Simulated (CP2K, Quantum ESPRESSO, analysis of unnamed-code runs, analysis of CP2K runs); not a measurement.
**Where H_i (bond centre, by Cl) puts its levels in KCl (Fm-3m) (CP2K)**

Question: at which Fermi levels does H_i (bond centre, by Cl) in KCl (Fm-3m) change its charge? Model: a cell of 64 host atoms with 1 H put in.

Method: CP2K Gaussian and plane waves DFT, PBEsol, SR-DZVP basis, GTH potentials; charged supercells in a uniform background, point-charge correction with alignment at far sites; the defect is named by its starting site, which the atom put in leaves on relaxing, at some charges or all; energies and band edges count from a defect-free reference that was run again at each level, in CP2K 2026.2.

### 1. The structure

The cell holds 65 atoms: 32 K, 32 Cl and 1 H. Its edges and angles: a = 12.567 Å, b = 12.567 Å, c = 12.567 Å, α = 90.0°, β = 90.0°, γ = 90.0°. It derives from KCl (space group Fm-3m). Nearest the centre at fractional (0.250, 0.397, 0.499): H65 at 0.00 Å, Cl31 at 1.30 Å, K12 at 1.84 Å, K19 at 3.40 Å, K57 at 3.40 Å, K25 at 3.40 Å, K27 at 3.40 Å, Cl8 at 3.63 Å.

The host's dielectric constants go in as inputs: 2.39 for the electrons alone, 5.29 with the ions, from a response run on this crystal (DFPT, PBEsol, Quantum ESPRESSO) at that run's own cell.

The cell's shortest repeat is 12.6 Å.

The lattice is that of the generated start and is not relaxed at this level, so the cell is under some stress. The defect cells started from host positions that belonged to a slightly different cell and were relaxed from there (far atoms can keep part of that offset, which is not corrected); the defect-free reference was therefore run again, with its atoms relaxed in this cell from the symmetric sites after random displacements of about 0.02 Å, and all energies, band edges, site potentials and the largest displacements by state count from it. The distances above are those of the first positions.

### 2. Band edges

Levels are counted from the valence top, which comes from the defect-free supercell, zone centre alone; the energy of the host comes from the defect-free supercell at the defects' own k-points, so that the host's part of the sampling error cancels.

The reference run again (same program, basis, grids and k-point as the defect cells; input and log not shown here) gives a total energy of -37666.861 eV, 0.001 eV below the mismatched cell, a highest filled level at -0.102 eV and a lowest empty one at 4.912 eV on its own zero.

The gap at this level is 5.01 eV.

Test of the sampling: at the zone centre alone the host's energy lies 5 meV an atom above its value on a dense mesh of the primitive cell, both taken in plane waves, close enough for the relaxations.

### 3. Relaxing each charge state

Each state starts from the atoms near the defect displaced at random, so that no symmetry of the ideal site is imposed. An odd electron count needs spin polarisation, and the total moment is held fixed to keep the state apart from its neighbours in spin. Charge 0 is shown in full.

Contents of defect.inp:

```
&GLOBAL
  PROJECT defect
  RUN_TYPE GEO_OPT
  PRINT_LEVEL LOW
&END GLOBAL
&FORCE_EVAL
  METHOD QS
  &DFT
    BASIS_SET_FILE_NAME BASIS_MOLOPT
    POTENTIAL_FILE_NAME GTH_POTENTIALS
    UKS T
    MULTIPLICITY 2
    &MGRID
      CUTOFF 500
      REL_CUTOFF 45
      NGRIDS 5
    &END MGRID
    &QS
      METHOD GPW
      EPS_DEFAULT 1.0E-10
      EXTRAPOLATION USE_PREV_P
    &END QS
    &SCF
      SCF_GUESS ATOMIC
      EPS_SCF 1.0E-5
      MAX_SCF 150
      ADDED_MOS 16 16
      CHOLESKY OFF
      EPS_EIGVAL 1.0E-7
      &DIAGONALIZATION ON
        ALGORITHM STANDARD
      &END DIAGONALIZATION
      &MIXING ON
        METHOD BROYDEN_MIXING
        ALPHA 0.2
        BETA 1.5
        NBUFFER 8
      &END MIXING
      &SMEAR ON
        METHOD FERMI_DIRAC
        ELECTRONIC_TEMPERATURE [K] 116.045
        FIXED_MAGNETIC_MOMENT 1
      &END SMEAR
    &END SCF
    &XC
      &XC_FUNCTIONAL
        &GGA_X_PBE_SOL
        &END GGA_X_PBE_SOL
        &GGA_C_PBE_SOL
        &END GGA_C_PBE_SOL
      &END XC_FUNCTIONAL
    &END XC
    &PRINT
      &KPOINTS ON
      &END KPOINTS
      &MULLIKEN ON
        &EACH
          QS_SCF 0
          GEO_OPT 0
          CELL_OPT 0
          MD 0
        &END EACH
        ADD_LAST NUMERIC
      &END MULLIKEN
      &MO ON
        ENERGIES T
        OCCUPATION_NUMBERS T
        &EACH
          QS_SCF 0
          GEO_OPT 0
          CELL_OPT 0
          MD 0
        &END EACH
        ADD_LAST NUMERIC
      &END MO
      &E_DENSITY_CUBE ON
        STRIDE 2 2 2
        &EACH
          QS_SCF 0
          GEO_OPT 0
          CELL_OPT 0
          MD 0
        &END EACH
        ADD_LAST NUMERIC
      &END E_DENSITY_CUBE
      &V_HARTREE_CUBE ON
        STRIDE 2 2 2
        &EACH
          QS_SCF 0
          GEO_OPT 0
          CELL_OPT 0
          MD 0
        &END EACH
        ADD_LAST NUMERIC
      &END V_HARTREE_CUBE
    &END PRINT
  &END DFT
  &SUBSYS
    &CELL
      A 12.5674852000 0.0000000000 0.0000000000
      B 0.0000000000 12.5674852000 0.0000000000
      C 0.0000000000 0.0000000000 12.5674852000
      PERIODIC XYZ
    &END CELL
    &COORD
      K   0.0056843250 -0.0080505031 -0.0055915812
      K   0.0097513250 3.1346624969 3.1363574187
      K   3.1323233250 -0.0051585031 3.1539334188
      K   3.1586213250 3.1360724969 -0.0012315812
      Cl  -0.0121556750 -0.0008465031 3.1348794187
      Cl  0.0182153250 3.1334484969 -0.0022535812
      Cl  3.1492623250 -0.0056275031 0.0134564188
      Cl  3.1339108066 3.0914105293 3.1549555059
      K   -0.0068396750 0.0066844969 6.2751234187
      K   0.0187873250 3.1424174969 9.4211894188
      K   3.1399923250 0.0044784969 9.4335014187
      K   3.1284926554 3.1886904741 6.2844009492
      Cl  0.0000253250 0.0018704969 9.4156564188
      Cl  -0.0145971459 3.1937292520 6.2688592065
      Cl  3.1330213250 0.0015874969 6.2931414188
      Cl  3.1928415877 3.1452030631 9.3865576450
      K   0.0005783250 6.2802134969 -0.0047705812
      K   -0.0079346750 9.4206274969 3.1465134188
      K   3.1078918876 6.2389619927 3.1509770842
      K   3.1397323250 9.4170134969 0.0131994188
      Cl  -0.0071176750 6.2754674969 3.1387624187
      Cl  -0.0004676750 9.4196994969 0.0010814188
      Cl  3.1345243250 6.2761434969 -0.0085795812
      Cl  3.1331833250 9.4170534969 3.1518664188
      K   -0.0093206589 6.2326042450 6.2824276725
      K   0.0043453250 9.4260874969 9.4200444188
      K   3.1762591971 6.3004909756 9.3736800416
      K   3.1416425864 9.4217006083 6.3409730156
      Cl  0.0079273250 6.2843754969 9.4209204188
      Cl  0.0000803250 9.4243904969 6.2835184187
      Cl  3.0930209606 6.2750663839 6.2854181380
      Cl  3.1443923250 9.4299284969 9.4344964187
      K   6.2878653250 0.0066494969 0.0058054188
      K   6.2834193250 3.1321614969 3.1446484188
      K   9.4092623250 -0.0022255031 3.1353204188
      K   9.4403153250 3.1486074969 -0.0067455812
      Cl  6.2720303250 -0.0107355031 3.1465584188
      Cl  6.3006383250 3.1490734969 0.0029344188
      Cl  9.4267093250 0.0087594969 -0.0081705812
      Cl  9.4264823250 3.1394624969 3.1309974187
      K   6.2708603250 -0.0024345031 6.2917214187
      K   6.3010353250 3.1460154969 9.4238554187
      K   9.4259933250 0.0131474969 9.4114414187
      K   9.4210473250 3.1481424969 6.2750154187
      Cl  6.2834963250 0.0046924969 9.4330764187
      Cl  6.3151966724 3.1104914673 6.2591304643
      Cl  9.4123143250 0.0103784969 6.2732164188
      Cl  9.4414903250 3.1548734969 9.4204244188
      K   6.2748963250 6.2874994969 -0.0021585812
      K   6.2804253250 9.4136944969 3.1583684188
      K   9.4191473250 6.2795484969 3.1410234188
      K   9.4229533250 9.4337434969 0.0006834188
      Cl  6.2778703250 6.2745564969 3.1365894187
      Cl  6.2825503250 9.4265144969 0.0207324188
      Cl  9.4208493250 6.2921834969 -0.0003785812
      Cl  9.4200263250 9.4193634969 3.1469304188
      K   6.2776730588 6.2369937577 6.2529019747
      K   6.2809853250 9.4296804969 9.4425484188
      K   9.4238343250 6.2933944969 9.4229244188
      K   9.4212893250 9.4304294969 6.2897484188
      Cl  6.2842413250 6.2889884969 9.4204084188
      Cl  6.2818723250 9.4189754969 6.2990234188
      Cl  9.4215833250 6.2877974969 6.2842274187
      Cl  9.4227513250 9.4332474969 9.4275584187
      H   3.1531810434 4.9609589929 6.3149160792
    &END COORD
    &KIND K
      BASIS_SET DZVP-MOLOPT-SR-GTH-q9
      POTENTIAL GTH-PBE-q9
    &END KIND
    &KIND Cl
      BASIS_SET DZVP-MOLOPT-SR-GTH-q7
      POTENTIAL GTH-PBE-q7
    &END KIND
    &KIND H
      BASIS_SET DZVP-MOLOPT-SR-GTH-q1
      POTENTIAL GTH-PBE-q1
    &END KIND
    &PRINT
      &ATOMIC_COORDINATES ON
      &END ATOMIC_COORDINATES
      &CELL ON
      &END CELL
    &END PRINT
  &END SUBSYS
  &PRINT
    &FORCES ON
    &END FORCES
  &END PRINT
&END FORCE_EVAL
&MOTION
  &GEO_OPT
    OPTIMIZER BFGS
    MAX_ITER 80
    MAX_FORCE [eV*angstrom^-1] 0.04
    RMS_FORCE [eV*angstrom^-1] 0.04
    MAX_DR 5.0E-2
    RMS_DR 3.0E-2
  &END GEO_OPT
  &PRINT
    &TRAJECTORY ON
    &END TRAJECTORY
    &CELL ON
    &END CELL
    &FORCES ON
    &END FORCES
    &RESTART OFF
    &END RESTART
    &RESTART_HISTORY OFF
    &END RESTART_HISTORY
  &END PRINT
&END MOTION
```

Launch:

```
> OMP_NUM_THREADS=1 cp2k.psmp -i defect.inp -o defect.out
```

Numbers of over 12 decimals in the logs are rounded to 6 here.

What it wrote:

```text
CP2K| version string:                                       CP2K version 2026.2
 CP2K| Input file name                                                defect.inp

[...]
GLOBAL| Basis set file name                                        BASIS_MOLOPT
 GLOBAL| Potential file name                                      GTH_POTENTIALS
[...]
GLOBAL| Project name                                                     defect
 GLOBAL| Run type                                                        GEO_OPT
[...]
GLOBAL| Total number of message passing processes                             1
 GLOBAL| Number of threads for this process                                    1
[...]
CELL| Volume [angstrom^3]:                                          1984.929779
 CELL| Vector a [angstrom]:      12.567     0.000     0.000   |a| =    12.567485
 CELL| Vector b [angstrom]:       0.000    12.567     0.000   |b| =    12.567485
 CELL| Vector c [angstrom]:       0.000     0.000    12.567   |c| =    12.567485
 CELL| Angle (b,c), alpha [degree]:                                    90.000000
 CELL| Angle (a,c), beta  [degree]:                                    90.000000
 CELL| Angle (a,b), gamma [degree]:                                    90.000000
 CELL| Numerically orthorhombic:                                             YES
 CELL| Periodicity                                                           XYZ

[...]
TOTAL NUMBERS AND MAXIMUM NUMBERS

  Total number of            - Atomic kinds:                                   3
                             - Atoms:                                         65
[...]
MO| Sum:                                                             257.000000
 MO| E(Fermi):            0.171454 a.u.          4.665513 eV
 MO| Band gap:            0.146688 a.u.          3.991589 eV

 MO| BETA EIGENVALUES AND OCCUPATION NUMBERS
 MO|
 MO|  Index      Eigenvalue [a.u.]        Eigenvalue [eV]             Occupation
 [... lower levels ...]
[...]
MO|    271               0.272739               7.421601               0.000000
 MO|    272               0.272931               7.426835               0.000000
 MO| Sum:                                                             256.000000
 MO| E(Fermi):            0.111092 a.u.          3.022977 eV
 MO| Band gap:            0.125999 a.u.          3.428618 eV

  Integrated spin density:                                          1.0000000000
  Integrated absolute spin density:                                 1.0267630487

 The sum of alpha and beta density is written in Cube    file format to the file:

 defect-ELECTRON_DENSITY-1_22.cube

 The spin density is written in Cube    file format to the file:

 defect-SPIN_DENSITY-1_22.cube

 !-----------------------------------------------------------------------------!
                     Mulliken Population Analysis

 #  Atom  Element  Kind  Atomic population (alpha,beta) Net charge  Spin moment
       1     K        1         4.226727     4.227209     0.546063    -0.000482
       2     K        1         4.227255     4.227022     0.545722     0.000233
       3     K        1         4.227701     4.227511     0.544788     0.000190
[...]
64     Cl       2         3.772596     3.772545    -0.545140     0.000051
      65     H        3         0.735405     0.083173     0.181422     0.652231
 # Total charge and spin      257.000000   256.000000    -0.000000     1.000000

 !-----------------------------------------------------------------------------!

 ENERGY| Total FORCE_EVAL ( QS ) energy [hartree]          -1384.711938
[key lines of the parts left out:]
Fermi energy:                                                 0.141273
Total energy (extrapolated to T->0):                      -1384.711938
```

It took 2.4 h on 1 thread of Arm Neoverse V2, shared host; peak memory 6.3 GiB.

The trajectory file begins after the first move, so step 0 below is not the start; the moves count from the displaced start. The last entry is the final structure solved once more.

Relaxation path (22 of 23):

```tsv
step	energy less that of the first step (eV)
0	0.0000
1	-0.4399
2	-0.6168
3	-0.6877
4	-0.7384
5	-0.7849
6	-0.8060
7	-0.8219
8	-0.8458
9	-0.8769
10	-0.9157
12	-1.0625
13	-1.1333
14	-1.1557
15	-1.1745
16	-1.1880
17	-1.1965
18	-1.2009
19	-1.2050
20	-1.2089
21	-1.2113
22	-1.2104
```

The atoms that moved most (Å):

```tsv
atom	dx	dy	dz	length
H65	1.533	-0.191	1.478	2.138
Cl16	-0.118	-0.030	0.036	0.127
K28	-0.036	0.041	-0.096	0.111
Cl31	-0.029	0.058	-0.087	0.109
K19	-0.002	0.056	-0.081	0.098
Cl8	-0.018	0.062	-0.057	0.085
K25	-0.049	0.060	-0.034	0.085
K57	-0.042	0.061	-0.010	0.075
```

Neighbours of H65 at the end:

```tsv
atom	distance (Å)
K57	2.672
K27	2.701
K12	2.733
Cl61	2.749
K42	2.756
Cl31	2.760
Cl46	2.781
Cl16	2.826
```

Energies on the run's own zero. States near gap, by row:

```tsv
spin	k	band	energy (eV)	filled by count
up	0	253	-0.2265	1
up	0	254	-0.0981	1
up	0	255	-0.0972	1
up	0	256	-0.0971	1
up	0	257	0.9858	1
up	0	258	4.977	0
up	0	259	6.336	0
up	0	260	6.337	0
up	0	261	6.338	0
down	0	252	-0.2278	1
down	0	253	-0.2256	1
down	0	254	-0.0944	1
down	0	255	-0.0938	1
down	0	256	-0.0937	1
down	0	257	3.335	0
down	0	258	5.018	0
down	0	259	6.343	0
down	0	260	6.344	0
```

The states that were run, at the zone centre alone, on 1 thread of Arm Neoverse V2, shared host:

```tsv
charge	moment (μB)	outcome	structures computed	largest displacement of a host atom from its site (Å)	lowest empty less highest filled level (eV)	time
−1	0	converged	22	0.48	2.00	49 min
+1	0	converged	29	0.71	4.88	60 min
0	1	converged	23	0.10	2.35	2.4 h
```

Against the host's sites the lattice moves most at charge +1 (0.71 Å); the smallest move among the states is 0.10 Å.

At charge −1, 0 and +1 the atom put in ends up to 2.14 Å from where it was put, so the defect's name tells the start alone.

### 4. Corrections and levels

A charged cell interacts with its images and the background. The point-charge term, screened by the static dielectric constant, takes that out, and the potential far from the defect is aligned with the host's. Chemical potentials: Cl (Cl2 molecule), H (H2 molecule) and K (bcc), run alike.

By state, in eV; the first energy still holds the atoms taken out or put in:

```tsv
charge	moment (μB)	energy over the host, electrons at the valence top	point-charge term	potential shift at far sites	its spread	correction
−1	0	-10.181	0.307	0.046	0.039	0.261
0	1	-13.070	0.000	-	-	0.000
+1	0	-16.997	0.307	-0.017	0.051	0.290
```

Potentials at atomic sites for charge −1, some of the atoms; distances and the model charge refer to the site on which the defect was built:

```tsv
atom	distance from that site (Å)	potential less the host's (eV)	point-charge model (eV)
Cl31	1.632	0.323	1.061
Cl8	3.636	-0.040	0.172
Cl53	4.600	-0.033	0.033
Cl15	4.901	-0.046	0.026
K3	5.843	-0.112	-0.053
K18	6.268	-0.141	-0.088
Cl45	6.648	-0.023	-0.101
K49	7.126	0.028	-0.084
K60	7.640	-0.111	-0.107
Cl54	8.304	-0.060	-0.137
Cl55	8.960	-0.065	-0.131
```

Over the charge states the far sites scatter by a standard deviation of up to 0.05 eV about the model once its mean shift is taken off, which is the uncertainty of the alignment.

Limit set by the element alone; other compounds of these elements are not counted. Chemical potentials from the elements' reference states: Cl 0.00 eV, K -4.10 eV, H 0.00 eV. Formation energies (Cl-rich), with the Fermi level at the valence top and at the conduction bottom (gap 5.01 eV):

```tsv
charge	at valence top (eV)	at conduction bottom (eV)	correction included (eV)
+1	-1.18	3.83	0.29
0	2.46	2.46	0.00
−1	5.61	0.59	0.26
```

Fermi level (eV), lowest formation energy (eV) and a bar from the least value:
```
     0.00      -1.18 
     0.46      -0.73 ####
     0.91      -0.27 #########
     1.37       0.19 #############
     1.82       0.64 #################
     2.28       1.10 #####################
     2.74       1.56 ##########################
     3.19       2.01 ##############################
     3.65       1.96 ##############################
     4.10       1.50 #########################
     4.56       1.05 #####################
     5.01       0.59 #################
```

Limit set by the element alone; other compounds of these elements are not counted. Chemical potentials from the elements' reference states: K 0.00 eV, Cl -4.10 eV, H 0.00 eV. Formation energies (K-rich), with the Fermi level at the valence top and at the conduction bottom (gap 5.01 eV):

```tsv
charge	at valence top (eV)	at conduction bottom (eV)	correction included (eV)
+1	-1.18	3.83	0.29
0	2.46	2.46	0.00
−1	5.61	0.59	0.26
```

Fermi level (eV), lowest formation energy (eV) and a bar from the least value:
```
     0.00      -1.18 
     0.46      -0.73 ####
     0.91      -0.27 #########
     1.37       0.19 #############
     1.82       0.64 #################
     2.28       1.10 #####################
     2.74       1.56 ##########################
     3.19       2.01 ##############################
     3.65       1.96 ##############################
     4.10       1.50 #########################
     4.56       1.05 #####################
     5.01       0.59 #################
```

So at this level: (+1/0) at 3.64 eV (3.93 without the correction) and (0/−1) at 3.15 eV (2.89 without the correction), in a gap of 5.01 eV. Charge 0 is not the lowest at any Fermi level, so the levels next to it are not crossed: the charge changes at (+1/−1), 3.39 eV. At the zone centre alone a defect band is sampled at one point, which in cells of this size can move these levels by tenths of an eV or more.

Charge transition levels, in eV, zero at the valence-band top of the host:

```tsv
	conduction bottom	valence top
H_i (bond centre, by Cl)	5.01	0.00
```

```tsv
	level	energy (eV)
H_i (bond centre, by Cl)	(+1/−1)	3.39
```

### 5. What came out

```
gap of the host (CP2K, PBEsol)                   : 5.01 eV
level (plus 1/minus 1), CP2K, PBEsol, SR-DZVP, Γ : 3.39 eV above the valence top
```

At the level trusted most (CP2K, PBEsol, SR-DZVP, Γ) the charge changes at 3.39 eV (+1/−1) above the valence top, in a gap of 5.01 eV. Of the charges placed (−1, 0 and +1), the lowest changes at 3.39 eV (+1/−1) above the valence top, in a gap of 5.01 eV. Run too, but set aside: CP2K, HSE06, UZH-DZVP, ADMM, Γ (with potassium this set-up gives total energies about 60 eV a K atom above the first level, unlike all other elements run alike, and the cause was not found). CP2K warns that the screened exchange reaches further than half the cell and that total energies may suffer; neither this nor the small auxiliary basis was tested against a larger cell or plane waves, so the hybrid's gap and levels are rough. The formation energy turns negative for some Fermi levels (Cl-rich), which would push the Fermi level away from there. The formation energy turns negative for some Fermi levels (K-rich), which would push the Fermi level away from there. Only the charges −1, 0 and +1 were placed; others may be stable too. What this leaves open: sampling at the zone centre alone can move energies of charged and open-shell states by tenths of an eV or more in cells of this size; PBEsol makes the gap too small and tends to spread out bound carriers; where a gas molecule sets a chemical potential or the host's formation energy, its binding is uncorrected.

[Logs are printed without paths, hosts, clocks, repeated set-up lines and the standing remarks that a program may print on its own settings, such as how far it seeks lower states.]

[Hosts, paths, dates, database ids (printed as entryN), source tags and the programs' standing remarks are cut or masked in the printed files.]

[For some hosts the program warned that the k-mesh of the response run may be too coarse for force constants and the static dielectric constant; such warnings are not shown here.]

[Charge tables in the logs are Mulliken or Hirshfeld populations, whose sizes and signs can differ; where basis functions stand at a vacancy, SIESTA counts their charge against the missing atom's valence.]

[In relaxation paths of CP2K, step 0 can be the structure after the first move, since the trajectory file begins there, and the last row can be the final structure solved once more.]

[This study's Quantum ESPRESSO runs used version 7.5.]
